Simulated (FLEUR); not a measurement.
# LiVS2: parallel and opposed starts, part 4 of 4

Does LiVS2 prefer parallel or opposed moments?

FLEUR MaX-R8.1; PBE; all-electron FLAPW, Dirac cores, scalar-relativistic bands.

So far, largest spin moment in the muffin-tin sphere (μB): step 2 (run 1 (ferro +)) 1.68; step 3 (run 2 (antiferro q=(0,1/2,0) +-)) 1.56; step 4 (start 3: antiferro q=(0,0,1/2) +-) 1.60; step 5 (start 4: antiferro q=(0,1/2,1/2) +-) 1.56.

## 6. Run 5 (no spin polarisation)

Without spin polarisation no moment can form, so the difference from the other runs is what forming moments gains.

The k list default-1 (kpts.xml, not shown) is a Γ-centred 8×8×4 mesh.

Contents of inp.xml:

```
<?xml version="1.0" encoding="UTF-8" standalone="no"?>
<fleurInput fleurInputVersion="0.39">
   <comment>
      LiVS2
   </comment>
   <calculationSetup>
      <cutoffs Kmax="4.24" Gmax="12.7" GmaxXC="12.7" numbands="0"/>
      <scfLoop itmax="90" minDistance="0.00002" maxIterBroyd="15" imix="Anderson" alpha="0.05" precondParam="0.0" spinf="2.0" sdNocoIR="T"/>
      <coreElectrons ctail="T" frcor="F" kcrel="0" coretail_lmax="0"/>
      <xcFunctional name="pbe" relativisticCorrections="F"/>
      <magnetism jspins="1"/>
      <soc l_soc="F" theta="0.0" phi="0.0" spav="F"/>
      <expertModes spex="0" secvar="F"/>
      <geometryOptimization l_f="F" forcealpha="1.0" forcemix="BFGS" epsdisp="0.00001" epsforce="0.00001"/>
      <ldaU l_linMix="F" mixParam="0.05" spinf="1.0"/>
   </calculationSetup>
   <cell>
      <bzIntegration valenceElectrons="26.0" mode="hist" fermiSmearingEnergy="0.00293995">
         <kPointListSelection listName="default-1"/>
         <xi:include xmlns:xi="http://www.w3.org/2001/XInclude" href="kpts.xml"> </xi:include>
      </bzIntegration>
      <xi:include xmlns:xi="http://www.w3.org/2001/XInclude" href="sym.xml"> </xi:include>
      <bulkLattice scale="1.0">
         <bravaisMatrix>
            <row-1>    6.3878412189664822     0.0000000000000000     0.0000000000000000</row-1>
            <row-2>   -3.1939206094926900     5.5320327709778985     0.0000000000000000</row-2>
            <row-3>    0.0000000000000000     0.0000000000000000    11.5993279254072590</row-3>
         </bravaisMatrix>
      </bulkLattice>
   </cell>
   <atomSpecies>
      <species name="Lithium (Li)" element="Li" atomicNumber="3">
         <mtSphere radius="2.8" gridPoints="925" logIncrement="0.011"/>
         <atomicCutoffs lmax="10" lnonsphr="8"/>
         <electronConfig flipSpins="F">
            <coreConfig>(1s1/2)</coreConfig>
            <valenceConfig>(2s1/2)</valenceConfig>
            <stateOccupation state="(2s1/2)" spinUp="0.500000" spinDown="0.500000"/>
         </electronConfig>
         <energyParameters s="2" p="2" d="3" f="4"/>
      </species>
      <species name="Vanadium (V)" element="V" atomicNumber="23">
         <mtSphere radius="2.71" gridPoints="895" logIncrement="0.014"/>
         <atomicCutoffs lmax="10" lnonsphr="8"/>
         <electronConfig flipSpins="F">
            <coreConfig>(1s1/2) (2s1/2) (2p1/2) (2p3/2)</coreConfig>
            <valenceConfig>(3s1/2) (3p1/2) (3p3/2) (4s1/2) (3d3/2) (3d5/2)</valenceConfig>
            <stateOccupation state="(3d3/2)" spinUp="0.600000" spinDown="0.600000"/>
            <stateOccupation state="(3d5/2)" spinUp="0.900000" spinDown="0.900000"/>
         </electronConfig>
         <energyParameters s="4" p="4" d="3" f="4"/>
         <lo type="SCLO" l="0" n="3" eDeriv="0"/>
         <lo type="SCLO" l="1" n="3" eDeriv="0"/>
      </species>
      <species name="Sulfur (S)" element="S" atomicNumber="16">
         <mtSphere radius="1.77" gridPoints="585" logIncrement="0.02"/>
         <atomicCutoffs lmax="6" lnonsphr="4"/>
         <electronConfig flipSpins="F">
            <coreConfig>(1s1/2) (2s1/2) (2p1/2) (2p3/2)</coreConfig>
            <valenceConfig>(3s1/2) (3p1/2) (3p3/2)</valenceConfig>
            <stateOccupation state="(3p1/2)" spinUp="0.666667" spinDown="0.666667"/>
            <stateOccupation state="(3p3/2)" spinUp="1.333333" spinDown="1.333333"/>
         </electronConfig>
         <energyParameters s="3" p="3" d="3" f="4"/>
      </species>
   </atomSpecies>
   <atomGroups>
      <atomGroup species="Lithium (Li)">
         <relPos label="                   1">.0000000000 .0000000000 1.000/2.000</relPos>
         <force calculate="T" relaxXYZ="TTT"/>
      </atomGroup>
      <atomGroup species="Vanadium (V)">
         <relPos label="                   2">.0000000000 .0000000000 .0000000000</relPos>
         <force calculate="T" relaxXYZ="TTT"/>
      </atomGroup>
      <atomGroup species="Sulfur (S)">
         <relPos label="                   3">1.000/3.000 -1.000/3.000 .2350000000</relPos>
         <relPos label="                   4">-1.000/3.000 1.000/3.000 -.2350000000</relPos>
         <force calculate="T" relaxXYZ="TTT"/>
      </atomGroup>
   </atomGroups>
   <output dos="F" band="F" slice="F">
      <bandDOS minEnergy="-.5*Htr" maxEnergy="0.5*Htr" sigma="0.015" storeEVData="T"/>
      <plotting iplot="0" polar="F">
         <plot TwoD="T" vec1="  1.0  0.0  0.0" vec2="  0.0  1.0  0.0" vec3="  0.0  0.0  1.0" zero="  0.0  0.0  0.0" file="plot"/>
      </plotting>
      <moessbauerParams electricFieldGradient="F" isomerShift="F" coreHyperfine="F" valenceHyperfine="F"/>
   </output>
</fleurInput>
```

Contents of crystal.txt:

```
LiVS2
&input film=F cartesian=F /
3.38029999999  0.00000000000  0.00000000000
-1.69015000000  2.92742567241  0.00000000000
0.00000000000  0.00000000000  6.13810000000
1.8897261246
1.0 1.0 1.0

4
3 0.00000000000  0.00000000000  0.50000000000
23 0.00000000000  0.00000000000  0.00000000000
16 0.33333333333  0.66666666667  0.23500000000
16 0.66666666667  0.33333333333  0.76500000000

&kpt div1=8 div2=8 div3=4 gamma=T /
```

Launch:

```
OMP_NUM_THREADS=1 inpgen -f crystal.txt > inpgen.log  # inp.xml is then edited as shown
OMP_NUM_THREADS=1 mpirun -n 4 fleur_MPI > fleur.log
```

What it wrote:

```text
[banner, memory and clock lines left out]
Welcome to FLEUR        (www.flapw.de)
      MaX-Release 8.1          (www.max-centre.eu)

 ========== k-point set info ==========
 Selected k-point list: default-1
 k-point list type: mesh
 0 x 0 x 0
 Number of k points: 36

 [... set-up left out ...]
 Iteration:     1   Distance:      10.71877874 me/bohr^3
Nuclear radius smaller than smallest radial mesh point for atom type 1 -- skipping its core isomer shift
 Iteration:     2   Distance:       9.31861796 me/bohr^3
[...]
<FermiEnergy value="0.2857953133" units="Htr"/>
         [... left out ...]
         <totalEnergy value="    -1755.3954225308" units="Htr">
            <sumOfEigenvalues value="    -1001.0722877255">
               <coreElectrons value="-991.4126763385"/>
               <valenceElectrons value="-9.6596113870"/>
            </sumOfEigenvalues>
         [... left out ...]
            <freeEnergy value="-1755.3974366941"/>
            <extrapolationTo0K value="-1755.3964296125"/>
         </totalEnergy>
         <densityConvergence units="me/bohr^3">
            <chargeDensity spin="1" distance="0.0000054675"/>
         </densityConvergence>
      </iteration>
```

The job ended after 20 s (4 MPI ranks of Intel Xeon 6975P-C (Granite Rapids), shared host; peak memory 0.31 GiB; 81 s of CPU time).

This step gave:

- free energy: -47766.7977 eV
- program's band gap on this mesh (in a metal only a level spacing): 0.04538 eV
- final state: non-magnetic (no spin polarisation)

It lies 37.3 meV a seeded atom over the first start.

## 7. The states side by side

Free energies are divided by the number of seeded atoms, so that cells of unlike size compare. Wavevectors q in the names are fractions of the primitive cell's reciprocal vectors.

Orders:

```tsv
start	final state	typed order kept	energy over the lowest (meV a seeded atom)	largest sphere moment (μB)	net moment (μB a primitive cell)	mesh matched	CPU time (s)
ferro +	ferromagnetic	yes	105.6	1.683	1.785	yes	159.7
antiferro q=(0,1/2,0) +-	antiferromagnetic	yes	0	1.561	0	yes	1536
antiferro q=(0,0,1/2) +-	antiferromagnetic	yes	109.7	1.604	0	yes	481.5
antiferro q=(0,1/2,1/2) +-	antiferromagnetic	yes	3.564	1.556	0	no	1566
no spin polarisation	non-magnetic	-	142.9	0	0	yes	80.66
```

## 8. Outcome

| Quantity | Value |
| --- | --- |
| lowest state found | antiferromagnetic (typed antiferro q=(0,1/2,0) +-) |
| largest site spin moment | 1.56 μB |
| next finished state | antiferromagnetic, 3.56 meV a seeded atom higher |
| energy gained by spin polarisation | 143 meV a seeded atom |

In words: The lowest state found is antiferromagnetic, reached from the start antiferro q=(0,1/2,0) +-, with moments up to 1.56 μB. The next finished state costs 3.6 meV a seeded atom. The k meshes of the cells are not all equivalent, which blurs small differences. This is the lowest of 5 finished starts, no proof of the ground state.

[Logs and program files are shortened in this print: banners, set-up blocks, solver, clock and traceback lines can be left out without a mark of their own.]

[Logs are printed without paths, hosts, clocks, repeated set-up lines and the standing remarks that a program may print on its own settings, such as how far it seeks lower states.]

[Hosts, paths, dates, database ids (printed as entryN), source tags and the programs' standing remarks are cut or masked in the printed files.]

[Where a cell is said to come from a database of computed structures, the database is the Materials Project.]
